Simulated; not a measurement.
# B_O in Al2O3 (R-3c), charge −1

Aim: the structure, spin and electronic states of B_O in Al2O3 (R-3c) with charge −1. The model is a cell of 80 host atoms with 1 O taken out and 1 B put in.

Main program and level: unnamed code; plane-wave PAW DFT, PBEsol; relaxation and single points of a defect supercell at fixed charge in a uniform background.

**1. The starting structure**

The cell holds 80 atoms: 32 Al, 47 O and 1 B. Cell: a = 10.278 Å, b = 10.278 Å, c = 10.278 Å, α = 55.3°, β = 55.3°, γ = 55.3°. It derives from Al2O3 (space group R-3c). Nearest the centre at fractional (0.625, 0.278, 0.472): B49 at 0.00 Å, Al2 at 1.86 Å, Al41 at 1.86 Å, Al53 at 1.97 Å, Al54 at 1.97 Å, O16 at 2.53 Å, O80 at 2.53 Å, O58 at 2.62 Å. The cell carries charge −1.

Screening for the image-charge correction: ε∞ = (3.29, 3.29, 3.26), ε0 = (9.66, 9.66, 11.75), from a response run on this crystal (DFPT, PBEsol) at that run's own cell.

The cell's shortest repeat is 9.5 Å.

**2. Geometry, PBEsol**

Each atom starts 0.05 Å or so off its site in a random direction: a symmetric start keeps its symmetry, and would miss off-centre moves and Jahn–Teller distortions. Forces are taken at one point at (¼, ¼, ¼). The cell holds 1 electron more than the neutral one, with a uniform background that keeps it neutral on the whole.

The input, qm1.relax/input.yaml:

```yaml
crystal:
  lattice:
    - [4.77330533, 2.75586912, 8.67524507]
    - [-4.77330533, 2.75586912, 8.67524507]
    - [0.0, -5.51173823, 8.67524507]
  atoms:
    - { symbol: Al, position: [0.3239766, 0.3239766, 0.3239766] }
    - { symbol: Al, position: [0.4260234, 0.4260234, 0.4260234] }
    - { symbol: Al, position: [0.0739766, 0.0739766, 0.0739766] }
    - { symbol: Al, position: [0.1760234, 0.1760234, 0.1760234] }
    - { symbol: O, position: [0.22208415, 0.02791585, 0.375] }
    - { symbol: O, position: [0.47208415, 0.125, 0.27791585] }
    - { symbol: O, position: [0.02791585, 0.375, 0.22208415] }
    - { symbol: O, position: [0.375, 0.22208415, 0.02791585] }
    - { symbol: O, position: [0.125, 0.27791585, 0.47208415] }
    - { symbol: O, position: [0.27791585, 0.47208415, 0.125] }
    - { symbol: Al, position: [0.3239766, 0.3239766, 0.8239766] }
    - { symbol: Al, position: [0.4260234, 0.4260234, 0.9260234] }
    - { symbol: Al, position: [0.0739766, 0.0739766, 0.5739766] }
    - { symbol: Al, position: [0.1760234, 0.1760234, 0.6760234] }
    - { symbol: O, position: [0.22208415, 0.02791585, 0.875] }
    - { symbol: O, position: [0.47208415, 0.125, 0.77791585] }
    - { symbol: O, position: [0.02791585, 0.375, 0.72208415] }
    - { symbol: O, position: [0.375, 0.22208415, 0.52791585] }
    - { symbol: O, position: [0.125, 0.27791585, 0.97208415] }
    - { symbol: O, position: [0.27791585, 0.47208415, 0.625] }
    - { symbol: Al, position: [0.3239766, 0.8239766, 0.3239766] }
    - { symbol: Al, position: [0.4260234, 0.9260234, 0.4260234] }
    - { symbol: Al, position: [0.0739766, 0.5739766, 0.0739766] }
    - { symbol: Al, position: [0.1760234, 0.6760234, 0.1760234] }
    - { symbol: O, position: [0.22208415, 0.52791585, 0.375] }
    - { symbol: O, position: [0.47208415, 0.625, 0.27791585] }
    - { symbol: O, position: [0.02791585, 0.875, 0.22208415] }
    - { symbol: O, position: [0.375, 0.72208415, 0.02791585] }
    - { symbol: O, position: [0.125, 0.77791585, 0.47208415] }
    - { symbol: O, position: [0.27791585, 0.97208415, 0.125] }
    - { symbol: Al, position: [0.3239766, 0.8239766, 0.8239766] }
    - { symbol: Al, position: [0.4260234, 0.9260234, 0.9260234] }
    - { symbol: Al, position: [0.0739766, 0.5739766, 0.5739766] }
    - { symbol: Al, position: [0.1760234, 0.6760234, 0.6760234] }
    - { symbol: O, position: [0.22208415, 0.52791585, 0.875] }
    - { symbol: O, position: [0.47208415, 0.625, 0.77791585] }
    - { symbol: O, position: [0.02791585, 0.875, 0.72208415] }
    - { symbol: O, position: [0.375, 0.72208415, 0.52791585] }
    - { symbol: O, position: [0.125, 0.77791585, 0.97208415] }
    - { symbol: O, position: [0.27791585, 0.97208415, 0.625] }
    - { symbol: Al, position: [0.8239766, 0.3239766, 0.3239766] }
    - { symbol: Al, position: [0.9260234, 0.4260234, 0.4260234] }
    - { symbol: Al, position: [0.5739766, 0.0739766, 0.0739766] }
    - { symbol: Al, position: [0.6760234, 0.1760234, 0.1760234] }
    - { symbol: O, position: [0.72208415, 0.02791585, 0.375] }
    - { symbol: O, position: [0.97208415, 0.125, 0.27791585] }
    - { symbol: O, position: [0.52791585, 0.375, 0.22208415] }
    - { symbol: O, position: [0.875, 0.22208415, 0.02791585] }
    - { symbol: B, position: [0.625, 0.27791585, 0.47208415] }
    - { symbol: O, position: [0.77791585, 0.47208415, 0.125] }
    - { symbol: Al, position: [0.8239766, 0.3239766, 0.8239766] }
    - { symbol: Al, position: [0.9260234, 0.4260234, 0.9260234] }
    - { symbol: Al, position: [0.5739766, 0.0739766, 0.5739766] }
    - { symbol: Al, position: [0.6760234, 0.1760234, 0.6760234] }
    - { symbol: O, position: [0.72208415, 0.02791585, 0.875] }
    - { symbol: O, position: [0.97208415, 0.125, 0.77791585] }
    - { symbol: O, position: [0.52791585, 0.375, 0.72208415] }
    - { symbol: O, position: [0.875, 0.22208415, 0.52791585] }
    - { symbol: O, position: [0.625, 0.27791585, 0.97208415] }
    - { symbol: O, position: [0.77791585, 0.47208415, 0.625] }
    - { symbol: Al, position: [0.8239766, 0.8239766, 0.3239766] }
    - { symbol: Al, position: [0.9260234, 0.9260234, 0.4260234] }
    - { symbol: Al, position: [0.5739766, 0.5739766, 0.0739766] }
    - { symbol: Al, position: [0.6760234, 0.6760234, 0.1760234] }
    - { symbol: O, position: [0.72208415, 0.52791585, 0.375] }
    - { symbol: O, position: [0.97208415, 0.625, 0.27791585] }
    - { symbol: O, position: [0.52791585, 0.875, 0.22208415] }
    - { symbol: O, position: [0.875, 0.72208415, 0.02791585] }
    - { symbol: O, position: [0.625, 0.77791585, 0.47208415] }
    - { symbol: O, position: [0.77791585, 0.97208415, 0.125] }
    - { symbol: Al, position: [0.8239766, 0.8239766, 0.8239766] }
    - { symbol: Al, position: [0.9260234, 0.9260234, 0.9260234] }
    - { symbol: Al, position: [0.5739766, 0.5739766, 0.5739766] }
    - { symbol: Al, position: [0.6760234, 0.6760234, 0.6760234] }
    - { symbol: O, position: [0.72208415, 0.52791585, 0.875] }
    - { symbol: O, position: [0.97208415, 0.625, 0.77791585] }
    - { symbol: O, position: [0.52791585, 0.875, 0.72208415] }
    - { symbol: O, position: [0.875, 0.72208415, 0.52791585] }
    - { symbol: O, position: [0.625, 0.77791585, 0.97208415] }
    - { symbol: O, position: [0.77791585, 0.97208415, 0.625] }
  host:
    repeats: [2, 2, 2]
    atoms:
      - { symbol: Al, position: [0.6479532, 0.6479532, 0.6479532] }
      - { symbol: Al, position: [0.8520468, 0.8520468, 0.8520468] }
      # ... 8 more atoms of the perfect host
total_charge: -1
basis:
  ecutwfc: 420
  xc_grid: 2
hamiltonian:
  xc: pbesol
  pseudopotentials: { kind: paw, paw: { folder: soft_1 }, xc_functional: pbe }
kpoints:
  mp_grid: { grid: [1, 1, 1], shift: [0.25, 0.25, 0.25] }
scf:
  occupations: { method: fixed }
  max_iter: 60
output:
  forces: true
  charged_corrections:
    epsilon: [3.29, 3.29, 3.26]
    static_epsilon: [9.66, 9.66, 11.75]
    defect_position: [0.625, 0.277916, 0.472084]
relax:
  f_tol: 0.02
  max_steps: 80
  random_displacement: { amplitude: 0.05, seed: 8204 }
checkpoint:
  write: "../qm1.relax.run"
  compress: false
  write_wavefunctions: true
  write_every: 100000
```

Started as:

```
$ dft run input.yaml --threads 4 --pin off --max-ram 7536MiB --backend cpu --events-out ev --progress --plain --runs-dir out
```

Numbers of over 12 decimals in the logs are rounded to 6 here.

What it wrote:

```text
[... repeated set-up lines and file paths are left out, and long positions are rounded to six places ...]
Engine: dft, aarch64-unknown-linux-gnu
Pseudopotentials: kind: paw
Pseudopotential: Al, paw, valence charge 3, recommended cutoff 420 eV (normal), soft_1/Al.paw
Pseudopotential: O, paw, valence charge 6, recommended cutoff 420 eV (normal), soft_1/O.paw
Pseudopotential: B, paw, valence charge 3, recommended cutoff 420 eV (normal), soft_1/B.paw
Functional definition: PBEsol
  exchange = pbesol_x
  correlation = pbesol_c
Crystal: 80 atoms, lattice volume = 684.717 Å³
Basis set: ecut = 420 eV, 13355 PW (Γ), exchange–correlation on 144×144×144 points (8 copies of the dense FFT grid, shifted against one another)
Bands: 271, of which v1, the nominal top of the filled ones, is band 191 counted from 1 (190 counted from 0)
Symmetry: 1 space group operations
k-points: 1
Non-local potential: Al, projectors of the file, l = 0: 2, l = 1: 2, l = 2: 1
Non-local potential: O, projectors of the file, l = 0: 2, l = 1: 2, l = 2: 1
Non-local potential: B, projectors of the file, l = 0: 2, l = 1: 2, l = 2: 1
PAW form: soft (Blöchl's): semilocal exchange-correlation on the pseudo side does not see the compensation charge
PAW frozen core: Al, regenerated for the run's functional, and the local potential with it (the file was generated under x = pbe(κ = 0.804, μ = 0.219515), c = pbe(β = 0.066725))
PAW frozen core: O, regenerated for the run's functional, and the local potential with it (the file was generated under x = pbe(κ = 0.804, μ = 0.219515), c = pbe(β = 0.066725))
PAW frozen core: B, regenerated for the run's functional, and the local potential with it (the file was generated under x = pbe(κ = 0.804, μ = 0.219515), c = pbe(β = 0.066725))
PAW one-centre angular grid: Al, 110 points (default); XC on 64 Gauss nodes
PAW one-centre angular grid: O, 110 points (default); XC on 64 Gauss nodes
PAW one-centre angular grid: B, 110 points (default); XC on 64 Gauss nodes
Initial density: superposition of atomic densities (chi_scale 0.1, normalization cell, long waves kept (reshape's long-wave potential 0.36 eV rms))
Initial wavefunctions: pseudopotential atomic-orbital guess
Functional: x = pbesol(κ = 0.804, μ = 0.123457), c = pbesol(β = 0.046)
SCF iter   1: F=—  HF=-43430.246675 eV  |F-HF|=—  |Δ(HF+E_count)|=         —  Δρ=1.13e-1  dr2=1.05e2  ethr=3.10e-3  ⟨swp⟩=5.0  Hψ=837  notcnv=0  defer=78
preconditioner: auto → Resta (q_TF=auto, 2.475 Å⁻¹)  ε∞=3.4  [insulator: Δε(μ)=0.393 eV  Ē_g=18.054 eV  n_scr=174 (ndim 8)  ℏωp=27.7 eV  f_vac=0.000  ε∞_Penn≈3.4]
SCF iter   2: F=—  HF=-43402.463538 eV  |F-HF|=—  |Δ(HF+E_count)|=    2.78e1  Δρ=4.20e-2  dr2=1.05e1  ethr=3.10e-3  ⟨swp⟩=3.0  Hψ=478  notcnv=0  defer=78
SCF iter   3: F=—  HF=-43399.714306 eV  |F-HF|=—  |Δ(HF+E_count)|=    2.75e0  Δρ=1.81e-2  dr2=1.67e0  ethr=2.75e-3  ⟨swp⟩=3.0  Hψ=285  notcnv=0  defer=78
SCF iter   4: F=—  HF=-43399.356767 eV  |F-HF|=—  |Δ(HF+E_count)|=   3.58e-1  Δρ=4.00e-3  dr2=7.74e-2  ethr=4.37e-4  ⟨swp⟩=3.0  Hψ=427  notcnv=0  defer=78
SCF iter   5: F=—  HF=-43399.360577 eV  |F-HF|=—  |Δ(HF+E_count)|=   3.81e-3  Δρ=3.56e-3  dr2=7.67e-2  ethr=2.03e-5  ⟨swp⟩=2.0  Hψ=431  notcnv=0  defer=78
SCF iter   6: F=—  HF=-43399.354548 eV  |F-HF|=—  |Δ(HF+E_count)|=   6.03e-3  Δρ=1.68e-3  dr2=1.79e-2  ethr=2.01e-5  ⟨swp⟩=2.0  Hψ=203  notcnv=0  defer=78
SCF iter   7: F=—  HF=-43399.353883 eV  |F-HF|=—  |Δ(HF+E_count)|=   6.66e-4  Δρ=3.89e-4  dr2=9.05e-4  ethr=4.68e-6  ⟨swp⟩=2.0  Hψ=197  notcnv=0  defer=78
SCF iter   8: F=—  HF=-43399.354682 eV  |F-HF|=—  |Δ(HF+E_count)|=   7.99e-4  Δρ=1.18e-4  dr2=9.17e-5  ethr=2.37e-7  ⟨swp⟩=2.0  Hψ=305  notcnv=0  defer=77
SCF iter   9: F=—  HF=-43399.354700 eV  |F-HF|=—  |Δ(HF+E_count)|=   1.86e-5  Δρ=4.63e-5  dr2=1.16e-5  ethr=2.40e-8  ⟨swp⟩=2.0  Hψ=352  notcnv=0  defer=77
SCF iter  10: F=-43399.354699 eV  HF=-43399.354699 eV  |F-HF|=3.64e-7  |Δ(HF+E_count)|=   8.00e-7  Δρ=1.66e-5  dr2=1.45e-6  ethr=2.62e-9  ⟨swp⟩=4.0  Hψ=671  notcnv=0
SCF 1 converged in 10 iterations: F = -43399.354699 eV  dr2 = 1.45e-6
  greatest PAW one-centre occupation: 0.859 electrons in one spin orbital (limit 2), on the O atom at site 79 (counted from 0), in its partial waves of l = 0
relax step   1: F+E_penalty+E_count = -43399.35469912 eV  Δ(F+E_penalty+E_count) = +0.000e0 eV  max|allowed force component| = 3.120e0 eV/Å  Δτ_max = 0.0000 Å  (10 SCF iters, dr2 threshold 1.00e-5 eV, accepted)
[... the SCF cycles and remarks between the steps are left out from here to the last step ...]
relax step   2: F+E_penalty+E_count = -43401.56198139 eV  Δ(F+E_penalty+E_count) = -2.207e0 eV  max|allowed force component| = 1.764e0 eV/Å  Δτ_max = 0.1116 Å  (6 SCF iters, dr2 threshold 1.00e-4 eV, accepted)
relax step   3: F+E_penalty+E_count = -43402.74366557 eV  Δ(F+E_penalty+E_count) = -1.182e0 eV  max|allowed force component| = 4.380e-1 eV/Å  Δτ_max = 0.1398 Å  (6 SCF iters, dr2 threshold 1.00e-4 eV, accepted)
relax step   4: F+E_penalty+E_count = -43402.77719143 eV  Δ(F+E_penalty+E_count) = -3.353e-2 eV  max|allowed force component| = 1.083e-1 eV/Å  Δτ_max = 0.0337 Å  (5 SCF iters, dr2 threshold 1.20e-5 eV, accepted)
relax step   5: F+E_penalty+E_count = -43402.78211155 eV  Δ(F+E_penalty+E_count) = -4.920e-3 eV  max|allowed force component| = 3.458e-2 eV/Å  Δτ_max = 0.0101 Å  (5 SCF iters, dr2 threshold 7.33e-7 eV, accepted)
SCF iter   1: F=—  HF=-43402.782238 eV  |F-HF|=—  |Δ(HF+E_count)|=         —  Δρ=2.42e-4  dr2=4.50e-4  ethr=1.34e-6  ⟨swp⟩=4.0  Hψ=517  notcnv=0  defer=78
SCF iter   2: F=—  HF=-43402.782130 eV  |F-HF|=—  |Δ(HF+E_count)|=   1.07e-4  Δρ=1.18e-4  dr2=9.82e-5  ethr=1.18e-7  ⟨swp⟩=2.0  Hψ=281  notcnv=0  defer=76
SCF iter   3: F=—  HF=-43402.782564 eV  |F-HF|=—  |Δ(HF+E_count)|=   4.34e-4  Δρ=3.86e-5  dr2=8.47e-6  ethr=2.57e-8  ⟨swp⟩=2.0  Hψ=335  notcnv=0  defer=76
SCF iter   4: F=—  HF=-43402.782563 eV  |F-HF|=—  |Δ(HF+E_count)|=   1.83e-6  Δρ=1.33e-5  dr2=1.01e-6  ethr=2.22e-9  ⟨swp⟩=2.0  Hψ=356  notcnv=0  defer=76
SCF iter   5: F=-43402.782562 eV  HF=-43402.782562 eV  |F-HF|=1.61e-8  |Δ(HF+E_count)|=   2.07e-7  Δρ=3.04e-6  dr2=5.46e-8  ethr=2.62e-11  ⟨swp⟩=3.0  Hψ=852  notcnv=0
SCF 6 converged in 5 iterations: F = -43402.782562 eV  dr2 = 5.46e-8
relax step   6: F+E_penalty+E_count = -43402.78256229 eV  Δ(F+E_penalty+E_count) = -4.507e-4 eV  max|allowed force component| = 1.975e-2 eV/Å  Δτ_max = 0.0049 Å  (5 SCF iters, accepted)
NSCF: frozen V_eff on 1 k-points
the band table was solved once a step of the walk had ended and its energy, with any forces and stress, was formed, with the checks that follow a solve (1408 applications of the Hamiltonian). They found nothing against the state; [...]
SCF converged after 5 iterations
Free energy (F): -43402.782562 eV
Harris-Foulkes:  -43402.782562 eV  (|F-HF|=1.61e-8)
Internal energy: -43402.782562 eV  (E = F + TS)
E sigma→0 (E₀):  -43402.782562 eV
Fermi energy:    10.940578 eV
--- Per-component energies (eV) ---
  E_band       = 475.026791
  E_kinetic    = 8999.622760
  E_local      = -15592.640190  (includes V_loc(G=0)·N_el)
  E_nonlocal   = 2793.406609
  E_hartree    = 5921.284540
  E_xc         = -4654.325965
  E_vxc        = -5377.876950  (∫ρ·V_xc dr)
  E_paw        = -22101.659848  (= ΣΔE_a)
  E_vpaw       = -2190.088484  (= ΣTr[D̂ρ^β])
  E_aug_tail   = 0.037314  (compensation charges beyond the density's cutoff)
  E_ewald      = -18770.793474
  E_core_change = 2.285693  (= ΣΔE_core)
  E_smearing   = -0.000000  (= −TS)
  E_closure    = 0.000000  (closes the sum)
  E_deformation_potential = -18.612790  (in the stress; not in F)
  Σ components = -43402.782562   (vs F -43402.782562, Δ=0.00e0)
--- Forces (eV/Å), atoms counted from 1 ---
  atom   1  Al    -0.00020189     0.00219369    -0.00013567
  atom   2  Al    -0.00451113    -0.00935447    -0.00305749
  [... 13 atoms left out ...]
  atom  16  O      0.00201727    -0.00243460    -0.00018778
  [... 1 atom left out ...]
  atom  18  O     -0.00038416    -0.00077599    -0.00198588
  [... 22 atoms left out ...]
  atom  41  Al     0.00923081     0.00214139    -0.00203944
  [... 3 atoms left out ...]
  atom  45  O      0.00156943     0.00078186    -0.00267286
  [... 3 atoms left out ...]
  atom  49  B     -0.00779589     0.01975115     0.00187034
  [... 3 atoms left out ...]
  atom  53  Al    -0.00126415     0.00071531    -0.00681842
  atom  54  Al    -0.00062101     0.00040661     0.00936395
  [... 3 atoms left out ...]
  atom  58  O      0.00123728    -0.00118613     0.00259568
  [... 21 atoms left out ...]
  atom  80  O     -0.00453975     0.00087981    -0.00013924
  max |Σ_I F_I| component: 1.04e-4 eV/Å
--- Charged-cell corrections in eV (Makov–Payne, q = -1.000 e, ε = [9.660, 9.660, 11.750]) ---
  F (periodic)     = -43402.782562  (uncorrected; the corrections below are reported, never added to it)
  E_corr1          = +0.228800  (monopole, q²α_M/2ε̄L, of the cell on which ε is isotropic)
  F Makov-Payne    = -43402.553763  (F + E_corr1; no measured alignment; for a localised charge, not one spread in a band: unchecked)
  no potential alignment in this run, which stands beside a crystal: run the host's input off dft write-host-input, and read the two finished runs by dft place-levels (neither reads a slab, a wire or a sheet, whose cell leaves a vacuum)
--- Band table (eV) ---
  k-point 0: bands = ["-11.6146", "-11.0933", "-10.7027", "-10.6575", [... 263 left out ...] "20.4817", "20.5472", "20.5861", "20.6144"]
--- Relaxed structure (6 steps of the walk, 6 accepted, 0 SCFs on fresh bases) ---
  F+E_penalty+E_count = -43402.78256229 eV   max|allowed force component| = 1.975e-2 eV/Å
  atoms:
    - { symbol: Al, position: [0.322290, 0.321649, 0.325172] }
    - { symbol: Al, position: [0.415750, 0.436520, 0.418709] }
    [... 13 atoms left out ...]
    - { symbol: O, position: [0.461648, 0.114600, 0.796212] }
    [... 1 atom left out ...]
    - { symbol: O, position: [0.361574, 0.218600, 0.530209] }
    [... 22 atoms left out ...]
    - { symbol: Al, position: [0.833961, 0.331656, 0.314048] }
    [... 3 atoms left out ...]
    - { symbol: O, position: [0.717483, 0.036378, 0.380083] }
    [... 3 atoms left out ...]
    - { symbol: B, position: [0.624819, 0.284927, 0.465496] }
    [... 3 atoms left out ...]
    - { symbol: Al, position: [0.552730, 0.083031, 0.589209] }
    - { symbol: Al, position: [0.696992, 0.161118, 0.667363] }
    [... 3 atoms left out ...]
    - { symbol: O, position: [0.888152, 0.220196, 0.531767] }
    [... 21 atoms left out ...]
    - { symbol: O, position: [0.788159, 0.954100, 0.635828] }
```

The job ended after 50 s (4 threads of Arm Neoverse V1, shared host; peak memory 1.4 GiB; 3.1 min of CPU time).

Step by step:

| step | energy less that of the first step (eV) | largest force component (eV/Å) |
| --- | --- | --- |
| 1 | 0.0000 | 3.1205 |
| 2 | -2.2073 | 1.7642 |
| 3 | -3.3890 | 0.4380 |
| 4 | -3.4225 | 0.1083 |
| 5 | -3.4274 | 0.0346 |
| 6 | -3.4279 | 0.0198 |

The atoms that moved most (Å, from the sites as typed, ahead of the random displacement, the mean shift of all atoms taken out):

```csv
atom,dx,dy,dz,length
Al54,0.172,0.066,-0.025,0.186
Al53,-0.144,-0.116,0.024,0.186
O80,0.136,-0.079,0.024,0.159
O16,0.001,-0.157,-0.024,0.158
O18,-0.046,-0.058,-0.129,0.149
O58,0.073,0.012,0.129,0.148
Al2,-0.098,0.043,-0.064,0.125
Al41,0.012,0.105,0.065,0.124
```

The largest force component ends at 0.0198 eV/Å, within the tolerance of 0.02 eV/Å. The energy fell by 3.43 eV, counted from the randomly displaced start.

Neighbours of B49 at the end:

| atom | distance (Å) |
| --- | --- |
| Al2 | 1.947 |
| Al41 | 1.948 |
| Al53 | 2.037 |
| Al54 | 2.037 |
| O57 | 2.652 |
| O45 | 2.653 |
| O16 | 2.742 |
| O80 | 2.743 |
| O18 | 2.786 |
| O58 | 2.787 |

[end of part 1 of 2]

[Logs are printed without paths, hosts, clocks, repeated set-up lines and the standing remarks that a program may print on its own settings, such as how far it seeks lower states.]

[Hosts, paths, dates, database ids (printed as entryN), source tags and the programs' standing remarks are cut or masked in the printed files.]

[A defect's name tells the site on which it was built; relaxed atoms can leave that site.]

[For some hosts the program warned that the k-mesh of the response run may be too coarse for force constants and the static dielectric constant; such warnings are not shown here.]
